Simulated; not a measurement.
# Charge state −1 of V_Zn in ZnSe (F-43m), part 3 of 3

Aim: the structure, spin and electronic states of V_Zn in ZnSe (F-43m) with charge −1. The model is a cell of 54 host atoms with 1 Zn taken out.

Plane-wave PAW DFT, r2SCAN and PBEsol; relaxation and single points of a defect supercell at fixed charge in a uniform background.

So far. Step 2 (Relaxation, r2SCAN): After 100 cycles the residual stands at 0.0078, against 0.32 at cycle 51 and a least value of 2.9e-4. The cap of 100 cycles in the input ended the loop.

## Step 4: Levels and charges at this geometry

Level of this step: plane-wave PAW DFT, r2SCAN; single point of a charged defect supercell on the structure relaxed with r2SCAN; PAW set soft_1.

Defect states can disperse in a cell of this size, so the energy is taken again at a 2×2×2 shifted mesh, on the relaxed structure. This run also reports how far each state near the gap is spread, and the spin density at the nuclei.

The sampling is now a 2×2×2 shifted mesh.

qm1_M1.point/input.yaml reads:

```yaml
crystal:
  checkpoint: "../qm1_M1.relax_smeared.run"
  host: checkpoint
total_charge: -1
basis:
  ecutwfc: 500
  xc_grid: 2
hamiltonian:
  xc: r2scan
  pseudopotentials: { kind: paw, paw: { folder: soft_1 } }
kpoints:
  mp_grid: { grid: [2, 2, 2], shift: [0.5, 0.5, 0.5] }
magnetization:
  spin_polarized: true
  initial_magnetization: 1
  spin_locking: { lock_magnetization: hard }
scf:
  occupations: { method: fermi_dirac, width: 0.01 }
  max_iter: 100
output:
  forces: true
  eigenvalues: true
  charged_corrections:
    epsilon: 7.48
    static_epsilon: 10.54
    defect_position: [0.333333, 0.666667, 0.666667]
  eigenstates: { localisation: true }
  populations: true
  efg: {}
checkpoint:
  read: "../qm1_M1.relax_smeared.run"
  write: "../qm1_M1.point.run"
  compress: false
  write_wavefunctions: false
  write_every: 100000
```

On the command line:

```sh
> dft run input.yaml --threads 6 --pin off --max-ram 37683MiB --backend cuda --events-out ev --progress --plain --runs-dir out
```

Numbers of over 12 decimals in the logs are rounded to 6 here.

Log:

```text
[...]
crystal.checkpoint: the structure is that of <dir>, a `relax` run, at its step 6: its result, under r2scan at a charge of -1 e; 53 atoms read, 0 with a starting moment; crystal.structure_sha256 for this input is
[...]
concurrent solve slots: 4 of 6 are kept, ahead of what memory takes: no pass of the eigensolver takes more rounds on 4
[...]
GPU FFT provider: cuFFT
GPU libraries: cuBLAS 13.8.2, cuFFT 12.4.0, cuSOLVER 12.3.4
Crystal: 53 atoms, lattice volume = 1227.092 Å³
Basis set: ecut = 500 eV, 30923 PW (Γ), exchange–correlation on 180×180×180 points (8 copies of the dense FFT grid, shifted against one another)
Bands: 448, of which v1, the nominal top of the filled ones, is band 373 counted from 1 (372 counted from 0)
Symmetry: 1 space group operations
[...]
k-points: 4 of 8 (time reversal used)
[...]
Stability of the state it starts from, as read at its close in the collinear treatment: not read, because the mixer in use, unlike msr1, does not test its closes by its own steps (another_mixer); its run was given moments
Starting moments: Σ|m| = 1 μB on 53 of 53 sites; this step starts from the density that it was given
[...]
GPU buffer pool allocated for 729000 grid points (all kernels)
[...]
SCF iter  18: F=-234413.525287 eV  HF=-234413.525287 eV  |F-HF|=5.82e-11  |Δ(HF+E_count)|=  2.33e-10  Δρ=2.19e-7 (↑2.06e-7 ↓2.19e-7)  dr2=1.58e-9  dr2_τ=4.46e-12  dr2_m=3.19e-11  M=1.000 μB ∫|m|=1.131 μB  ethr=2.32e-12  ⟨swp⟩=3.0  Hψ=8439  notcnv=0
SCF 1 converged in 18 iterations: F = -234413.525287 eV  dr2 = 1.58e-9
[...]
this state was not tested for a lower state beside it, because the mixer in use, unlike msr1, does not test its closes by its own steps (another_mixer; see scf.mixing.algorithm and scf.lower_state_search)
SCF converged after 18 iterations
Magnetization: 1.0000 μB (373.0000 up, 372.0000 down)
Absolute magnetization: 1.1186 μB (∫|ρ↑−ρ↓|, with the PAW one-centre terms)
[...]
Per-site moments (μB) at R_I (Å): [(0.000541887, 1.011620), (0.00455087, 1.012982), (0.000529121, 1.008483), [... 50 left out ...]
Free energy (F): -234413.525287 eV
[...]
Internal energy: -234413.520565 eV  (E = F + TS)
E sigma→0 (E₀):  -234413.522926 eV
Entropy (-TS):   -0.004722 eV (-0.089 meV/atom)
Fermi energy:    6.066056 (↑ 7.266738, ↓ 6.065223) eV
[...]
--- Forces (eV/Å), atoms counted from 1 ---
  atom   1  Zn    -0.02122455    -0.02866528    -0.03230766
  atom   2  Se     0.02265290     0.02781418     0.02955478
  [... 15 atoms left out ...]
  atom  18  Se    -0.07306244     0.04590679     0.02871144
  [... 2 atoms left out ...]
  atom  21  Zn     0.01482779    -0.03666412    -0.02510100
  [... 1 atom left out ...]
  atom  23  Zn    -0.02509041    -0.03452924    -0.02154730
  [... 6 atoms left out ...]
  atom  30  Se     0.04019778    -0.07213967     0.03911932
  atom  31  Zn    -0.02493787    -0.02280330    -0.03599677
  [... 2 atoms left out ...]
  atom  34  Se     0.03565095     0.04184065    -0.07349143
  atom  35  Se     0.02808007     0.03500654     0.02406975
  [... 10 atoms left out ...]
  atom  46  Zn    -0.04658932    -0.01612160     0.02582846
  [... 3 atoms left out ...]
  atom  50  Zn    -0.04310785     0.00151242    -0.01729674
  [... 1 atom left out ...]
  atom  52  Zn    -0.03600786    -0.02346463    -0.02193273
  [... 1 atom left out ...]
  max |Σ_I F_I| component: 2.13e-4 eV/Å
--- PAW observables at the nuclei: V_zz in 10²¹ V/m², potentials from the cell's mean, atoms counted from 1 ---
  [... 34 lines on atoms farther from the defect left out ...]
  atom  18  Se V_zz =    -6.165388   η = 0.0661   by run symmetry: allowed
            electrostatic potential = -4710.024266 V   contact ρ = 269618.122859 e/Å³   contact ρ_s (e/Å³): all electrons +0.697001, valence +0.473356
  [... 4 lines on atoms farther from the defect left out ...]
  atom  21  Zn V_zz =    -1.998943   η = 0.2708   by run symmetry: allowed
[...]
atom  23  Zn V_zz =    -3.191215   η = 0.3138   by run symmetry: allowed
[...]
atom  30  Se V_zz =    -6.657970   η = 0.0511   by run symmetry: allowed
[...]
atom  31  Zn V_zz =    -3.182013   η = 0.3169   by run symmetry: allowed
[...]
atom  34  Se V_zz =    -6.068406   η = 0.0584   by run symmetry: allowed
[...]
atom  35  Se V_zz =   -14.528445   η = 0.0044   by run symmetry: allowed
[...]
atom  46  Zn V_zz =    -2.131755   η = 0.2506   by run symmetry: allowed
[...]
atom  50  Zn V_zz =    -1.990577   η = 0.2986   by run symmetry: allowed
[...]
atom  52  Zn V_zz =    -3.190364   η = 0.3143   by run symmetry: allowed
[...]
--- Charged-cell corrections in eV (Makov–Payne, q = -1.000 e, ε = 7.480 of the electrons, 10.540 with the ions) ---
[...]
E_corr1          = +0.259677  (monopole, q²α_M/2εL)
  F Makov-Payne    = n/a  (the rows are of the electrons' constant alone; dft place-levels tells what screens the charge)
[...]
--- Band table (eV; the first three rows and the last of 8) ---
[...]
[... further k-points left out ...]
--- Löwdin populations: 53 sites ---
  site symbol       q [e]    m [muB]
     0     Zn     10.7132    -0.0001
     1     Se     17.1175     0.0075
  [... 15 atoms left out ...]
    17     Se     16.9829     0.1829
  [... 2 atoms left out ...]
    20     Zn     10.7134    -0.0004
  [... 1 atom left out ...]
    22     Zn     10.7216    -0.0000
  [... 6 atoms left out ...]
    29     Se     16.9874     0.1701
    30     Zn     10.7221     0.0000
  [... 2 atoms left out ...]
    33     Se     16.9819     0.1857
    34     Se     17.0289     0.0401
  [... 10 atoms left out ...]
    45     Zn     10.7142    -0.0003
  [... 3 atoms left out ...]
    49     Zn     10.7137    -0.0004
  [... 1 atom left out ...]
    51     Zn     10.7220     0.0000
  [... 1 atom left out ...]
  spilling = 0.006603 (of n_electrons = 745.000000)
```

The job ended after 39 s (1 × NVIDIA H100 80GB HBM3 with 6 threads of AMD EPYC 7R13 (Zen 3), shared host; peak memory 3.8 GiB; 2.7 min of CPU time).

Under r2SCAN at a 2×2×2 shifted mesh the largest force component on this structure is 0.07 eV/Å.

From eigenstates.tsv, first k-point; energies on the run's zero. The participation number counts the atoms that a state is spread over, of 53; bands count from 0.

| spin | band | energy (eV) | occupation | participation | largest share on | share |
| --- | --- | --- | --- | --- | --- | --- |
| down | 365 | 5.386 | 1.00 | 33.8 | Se30 | 0.05 |
| down | 366 | 5.524 | 1.00 | 30.5 | Se35 | 0.08 |
| down | 367 | 5.525 | 1.00 | 30.4 | Se35 | 0.08 |
| down | 368 | 5.758 | 1.00 | 7.5 | Se35 | 0.33 |
| down | 369 | 5.762 | 1.00 | 26.6 | Se18 | 0.10 |
| down | 370 | 5.763 | 1.00 | 24.4 | Se34 | 0.13 |
| down | 371 | 6.163 | 0.00 | 12.5 | Se30 | 0.23 |
| down | 372 | 6.170 | 0.00 | 12.0 | Se34 | 0.20 |
| down | 373 | 8.505 | 0.00 | 50.8 | Zn3 | 0.03 |
| down | 374 | 9.177 | 0.00 | 48.1 | Zn38 | 0.03 |
| down | 375 | 9.377 | 0.00 | 43.2 | Zn36 | 0.05 |
| up | 367 | 5.481 | 1.00 | 30.3 | Se35 | 0.07 |
| up | 368 | 5.661 | 1.00 | 21.6 | Se34 | 0.13 |
| up | 369 | 5.664 | 1.00 | 21.8 | Se30 | 0.15 |
| up | 370 | 5.711 | 1.00 | 5.5 | Se35 | 0.40 |
| up | 371 | 6.029 | 1.00 | 25.7 | Se34 | 0.10 |
| up | 372 | 6.032 | 1.00 | 25.2 | Se30 | 0.13 |
| up | 373 | 8.496 | 0.00 | 50.9 | Zn3 | 0.03 |
| up | 374 | 9.176 | 0.00 | 48.2 | Zn38 | 0.03 |
| up | 375 | 9.373 | 0.00 | 43.6 | Zn36 | 0.05 |
| up | 376 | 9.586 | 0.00 | 38.2 | Zn9 | 0.06 |
| up | 377 | 9.587 | 0.00 | 44.2 | Zn44 | 0.04 |

Löwdin populations of the atoms near the centre, and their excess over far atoms of the same element, which can also hold differences between inequivalent host sites (the log counts sites from 0):

| atom | distance from the centre (Å) | electrons | excess |
| --- | --- | --- | --- |
| Se35 | 2.25 | 17.029 | -0.076 |
| Se30 | 2.39 | 16.987 | -0.117 |
| Se34 | 2.40 | 16.982 | -0.123 |
| Se18 | 2.40 | 16.983 | -0.122 |
| Zn52 | 3.90 | 10.722 | 0.010 |
| Zn23 | 3.91 | 10.722 | 0.009 |
| Zn31 | 3.91 | 10.722 | 0.010 |
| Zn50 | 3.95 | 10.714 | 0.001 |

The largest moments in the atoms' spheres: Se34 0.10, Se18 0.10, Se30 0.09, Se49 0.04, Se20 0.04, Se41 0.03 μB.

Isotropic hyperfine couplings from the contact spin densities (Fermi contact term with core polarisation, no dipolar part), the largest:

| atom | isotope | distance from the centre (Å) | contact spin density (e/Å³) | A (MHz) |
| --- | --- | --- | --- | --- |
| Se34 | 77Se | 2.40 | 0.705 | 89.5 |
| Se18 | 77Se | 2.40 | 0.697 | 88.4 |
| Se30 | 77Se | 2.39 | 0.662 | 83.9 |
| Se49 | 77Se | 6.17 | 0.130 | 16.5 |
| Se20 | 77Se | 6.17 | 0.123 | 15.6 |
| Se41 | 77Se | 6.17 | 0.121 | 15.3 |
| Zn50 | 67Zn | 3.95 | -0.234 | -9.7 |
| Zn13 | 67Zn | 3.96 | -0.232 | -9.7 |
| Zn21 | 67Zn | 3.95 | -0.229 | -9.5 |
| Zn5 | 67Zn | 3.96 | -0.226 | -9.4 |

## Step 5: Single point, PBEsol

PBEsol on the same structure is run to see how far the result rests on the functional, though not on the errors that semilocal functionals share.

qm1_M1.pbesol/input.yaml reads:

```yaml
crystal:
  checkpoint: "../qm1_M1.relax_smeared.run"
  host: checkpoint
total_charge: -1
basis:
  ecutwfc: 420
  xc_grid: 2
hamiltonian:
  xc: pbesol
  pseudopotentials: { kind: paw, paw: { folder: soft_1 }, xc_functional: pbe }
kpoints:
  mp_grid: { grid: [2, 2, 2], shift: [0.5, 0.5, 0.5] }
magnetization:
  spin_polarized: true
  initial_magnetization: 1
  spin_locking: { lock_magnetization: hard }
scf:
  occupations: { method: fermi_dirac, width: 0.01 }
  max_iter: 100
output:
  forces: true
  eigenvalues: true
  charged_corrections:
    epsilon: 7.48
    static_epsilon: 10.54
    defect_position: [0.333333, 0.666667, 0.666667]
checkpoint:
  write: "../qm1_M1.pbesol.run"
  compress: false
  write_wavefunctions: false
  write_every: 100000
```

Log:

```text
[...]
GPU FFT provider: cuFFT
GPU libraries: cuBLAS 13.8.2, cuFFT 12.4.0, cuSOLVER 12.3.4
Crystal: 53 atoms, lattice volume = 1227.092 Å³
Basis set: ecut = 420 eV, 23973 PW (Γ), exchange–correlation on 162×162×162 points (8 copies of the dense FFT grid, shifted against one another)
Bands: 448, of which v1, the nominal top of the filled ones, is band 373 counted from 1 (372 counted from 0)
Symmetry: 1 space group operations
[...]
k-points: 4 of 8 (time reversal used)
[...]
Starting moments: Σ|m| = 1 μB on 53 of 53 sites
[...]
GPU buffer pool allocated for 531441 grid points (all kernels)
[...]
SCF iter   1: F=—  HF=-231793.327728 eV  |F-HF|=—  |Δ(HF+E_count)|=         —  Δρ=2.88e-2 (↑2.79e-2 ↓2.88e-2)  dr2=2.76e1  dr2_m=5.59e-2  M=1.000 μB ∫|m|=1.015 μB  β_m=0.30  ethr=3.10e-3  ⟨swp⟩=5.0  Hψ=13190  notcnv=0  defer=352
[...]
[... 15 atoms left out ...]
  atom  18  Se    -0.08770373     0.07566656     0.05794933
  [... 2 atoms left out ...]
  atom  21  Zn    -0.00834239    -0.04728652    -0.01241960
  [... 1 atom left out ...]
  atom  23  Zn    -0.00073528    -0.02700468     0.00274651
  [... 6 atoms left out ...]
  atom  30  Se     0.07069093    -0.08763744     0.06946388
  atom  31  Zn    -0.00009287     0.00162397    -0.02767289
  [... 2 atoms left out ...]
  atom  34  Se     0.06450721     0.07107015    -0.08808931
  atom  35  Se    -0.01940857    -0.01223142    -0.02345408
  [... 10 atoms left out ...]
  atom  46  Zn    -0.05900781    -0.00184211     0.00456030
  [... 3 atoms left out ...]
  atom  50  Zn    -0.05402962    -0.02228993    -0.00424702
  [... 1 atom left out ...]
  atom  52  Zn    -0.02787560     0.00092309     0.00286098
  [... 1 atom left out ...]
  max |Σ_I F_I| component: 4.22e-6 eV/Å
[...]
E_corr1          = +0.259677  (monopole, q²α_M/2εL)
[...]
--- Band table (eV; the first three rows and the last of 8) ---
[...]
[... further k-points left out ...]
[key lines of the parts left out:]
SCF converged after 13 iterations
Magnetization: 1.0000 μB (373.0000 up, 372.0000 down)
Free energy (F): -231784.099839 eV
Fermi energy:    6.222034 (↑ 7.157222, ↓ 6.207837) eV
```

It took 7.5 s on 1 × NVIDIA H100 80GB HBM3 with 6 threads; peak memory 1.6 GiB.

Under PBEsol at a 2×2×2 shifted mesh the largest force component on this structure is 0.09 eV/Å.

The largest moments in the atoms' spheres: Se34 0.09, Se18 0.09, Se30 0.08, Se49 0.04, Se20 0.03, Se41 0.03 μB.

From the caveats of place-levels on the r2SCAN run of this state at a 2×2×2 shifted mesh, each cut to its opening words:

- charge −1 (1 μB): it parts from the run at its places by a charge that spreads by about 3 Å along one vector (1.7 Å or more is wide), by its potential at epsilon 7.48, taken for [...]
- charge −1 (1 μB): flagged: stability check not made

## Step 6: Outcome

- charge: −1
- total moment: 1.00 μB, locked in the input
- energy gained in the first finished relaxation of this state as set up: 0.61 eV, from the randomly displaced start
- largest displacement from the ideal sites (r2SCAN): 0.20 Å
- atoms nearest to the centre (r2SCAN): Se 2.25, Se 2.39, Se 2.40, Se 2.40, Zn 3.90, Zn 3.91, Zn 3.91, Zn 3.95, Zn 3.95, Zn 3.95, Zn 3.96, Zn 3.96, Zn 3.96, Zn 3.96 Å
- states at the filling edge: filled in part
- largest moment in an atom's sphere: 0.10 μB on Se34; 2 others come within a tenth of that
- largest moment in an atom's sphere: 0.09 μB on Se34; 2 others come within a tenth of that

What this shows: At charge −1 the cell relaxes by 0.61 eV from its start (a figure that depends in part on that start) in its first finished relaxation; after the last one (r2SCAN) atoms stand up to 0.20 Å from the ideal sites. place-levels (r2SCAN) holds charge −1 at 1 μB, and puts (0/−1) at 0.15 eV and (−1/−2) at 0.54 eV above the valence top, with a gap of 1.86 eV. The energy fell by 0.613 eV from the randomly displaced start; against the sites as typed, Se35 ends farthest off, by 0.20 Å, once the mean shift is taken out. Against a neutral run at the same places, place-levels reads the difference in charge as wide (2.96 Å where it is widest against the cell, wide from 1.70 Å); the carrier so read can be that of either run. Under r2SCAN at a 2×2×2 shifted mesh, some levels at the filling edge are filled in part, under a smearing of 0.01 eV. Under r2SCAN the spin or a carrier reads as spread out; as far as it is, those hyperfine couplings shrink as the cell grows and aren't those of a centre alone. Fixed occupations did not converge here, and a width of 0.01 eV did. Limits: r2SCAN makes the gap too small and tends to spread out bound carriers.

[Logs are printed without paths, hosts, clocks, repeated set-up lines and the standing remarks that a program may print on its own settings, such as how far it seeks lower states.]

[Hosts, paths, dates, database ids (printed as entryN), source tags and the programs' standing remarks are cut or masked in the printed files.]

[A defect's name tells the site on which it was built; relaxed atoms can leave that site.]

[For some hosts the program warned that the k-mesh of the response run may be too coarse for force constants and the static dielectric constant; such warnings are not shown here.]
